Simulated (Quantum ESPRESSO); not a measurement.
Records of electronic-structure calculations.

## AlCl3 (C2/m): the Cl K absorption edge

The structure is monoclinic, space group C2/m (No. 12). The conventional cell has a = 5.914 Å, b = 10.234 Å, c = 6.148 Å, α = 90.00°, β = 108.25°, γ = 90.00°. Cl has 2 Al at 2.31 Å nearest. Nearest to Al lie 6 Cl at 2.31 Å. Farther neighbours and most contacts between anions are not listed.

```
Cl Al
1.0
     2.95700   -5.11700    0.00000
     2.95700    5.11700    0.00000
    -1.92533    0.00000    5.83875
Cl Al
6 2
Cartesian
  3.1546 0.0000 4.5174
  0.8340 0.0000 1.3213
  -0.0247 -1.8287 4.5262
  4.0133 -1.8287 1.3126
  4.0133 1.8287 1.3126
  -0.0247 1.8287 4.5262
  2.9570 3.4161 0.0000
  2.9570 -3.4161 0.0000
```

| Quantity | Value |
| --- | --- |
| method | X-ray absorption near-edge structure, plane-wave PAW LDA, one-electron final states by a Lanczos continued fraction (and 2 further levels or steps) |
| program | Quantum ESPRESSO 7.5 |
| settings of one run | absorber element Cl, edge K, core hole FCH, operator dipole, 5×5×4 k-mesh, broadening Lorentzian half width 0.4 eV, core width tabulated 0.64 eV, cutoff 51 Ry, hole distance 5.91 Å |
| notes | With each curve scaled to its own mean, the area from −2 to 6 eV with the hole is 7.2 against 6.6, and the centre of weight from −1 to 20 eV moves by -0.1 eV (first and strongest maxima below 20 eV: 0.6 eV (1.05), 4.6 eV (1.62), 7.2 eV (1.67) and 17.6 eV (1.22) without the hole, 0.5 eV (1.55), 4.2 eV (1.50) and 6.2 eV (1.54) with it), a small effect on these measures. The holes are only 5.9 Å apart, so the shape is probably not converged with cell size; no larger cell was run here. The structure is a published determination, not relaxed. |
| absorber and edge | Cl K, atom 1 of the ground-state input (counted from 1) |
| surroundings | 2 Al at 2.31 Å (bent, 95°, site symmetry m) |
| highest intensity below 16 eV | 0.5 eV above the zero, height 1.55 |
| photon energy of the zero, with the added terms | 2810.4 eV (raw 2828.2 eV; LDA puts this hole about 10 eV below PBE, itself good to a few eV) |

The Cl K edge of atom 1, with 2 Al at 2.31 Å (bent, 95°, site symmetry m), has its highest intensity of the first 16 eV at 0.5 eV above the zero, near 2811 eV in photon energy (LDA puts this hole about 10 eV below PBE, itself good to a few eV), 1.6 times the mean level of the first 20 eV (Lorentzian half width 0.4 eV). The Cl K spectra of the 2 sites differ in shape by up to 4 % r.m.s. after the best shift, and their zeros spread over 0.00 eV.

Wall times in the study that this comes from, which may hold more runs than are used here (LDA, AlCl3, 8 atoms), on shared hosts:

| program | run | k-mesh | cutoff | core hole | hardware | runs | wall time |
| --- | --- | --- | --- | --- | --- | --- | --- |
| Quantum ESPRESSO's pw.x | SCF | 6×6×5 | 51 Ry | – | 4 MPI ranks of Intel Xeon 6975P-C (Granite Rapids) | 1 | 53 s |
| Quantum ESPRESSO's xspectra.x | absorption spectrum | 5×5×4 | 51 Ry | – | 4 MPI ranks of Intel Xeon 6975P-C (Granite Rapids) | 2 | 1.9 min each |
| Quantum ESPRESSO's xspectra.x | a stored spectrum broadened anew | 5×5×4 | 51 Ry | – | 1 thread of Intel Xeon 6975P-C (Granite Rapids) | 2 | 4.7 s each |
| Quantum ESPRESSO's pw.x | SCF | 4×4×3 | 51 Ry | – | 4 MPI ranks of Intel Xeon 6975P-C (Granite Rapids) | 1 | 12 s |
| Quantum ESPRESSO's ld1.x | pseudopotential | – | – | FCH | 1 thread of Intel Xeon 6975P-C (Granite Rapids) | 1 | 0.79 s |
| Quantum ESPRESSO's pw.x | SCF | 4×4×3 | 51 Ry | FCH | 4 MPI ranks of Intel Xeon 6975P-C (Granite Rapids) | 2 | 12 to 16 s each |
| Quantum ESPRESSO's xspectra.x | absorption spectrum | 5×5×4 | 51 Ry | FCH | 4 MPI ranks of Intel Xeon 6975P-C (Granite Rapids) | 3 | 1.7 to 1.8 min each |
| Quantum ESPRESSO's xspectra.x | a stored spectrum broadened anew | 5×5×4 | 51 Ry | FCH | 1 thread of Intel Xeon 6975P-C (Granite Rapids) | 2 | 4.6 s each |
| Quantum ESPRESSO's pw.x | SCF | 3×3×2 | 51 Ry | – | 4 MPI ranks of Intel Xeon 6975P-C (Granite Rapids) | 1 | 6 s |
| Quantum ESPRESSO's pw.x | SCF | 3×3×2 | 51 Ry | FCH | 4 MPI ranks of Intel Xeon 6975P-C (Granite Rapids) | 1 | 6.3 s |

Each time is that of one step. Some steps read the files of earlier runs, which need not all be listed here.

[Logs are printed without paths, hosts, clocks, repeated set-up lines and the standing remarks that a program may print on its own settings, such as how far it seeks lower states.]

[Hosts, paths, dates, database ids (printed as entryN), source tags and the programs' standing remarks are cut or masked in the printed files.]

[Lists of maxima count a maximum above −3 eV only where it reaches 4 % of the highest in the window and stands out from its surroundings by 2 % of it (1.5 % where it reaches 55 %); shoulders and weaker maxima are passed over, and of the rest the first, up to two pre-edge ones and the few strongest are named.]
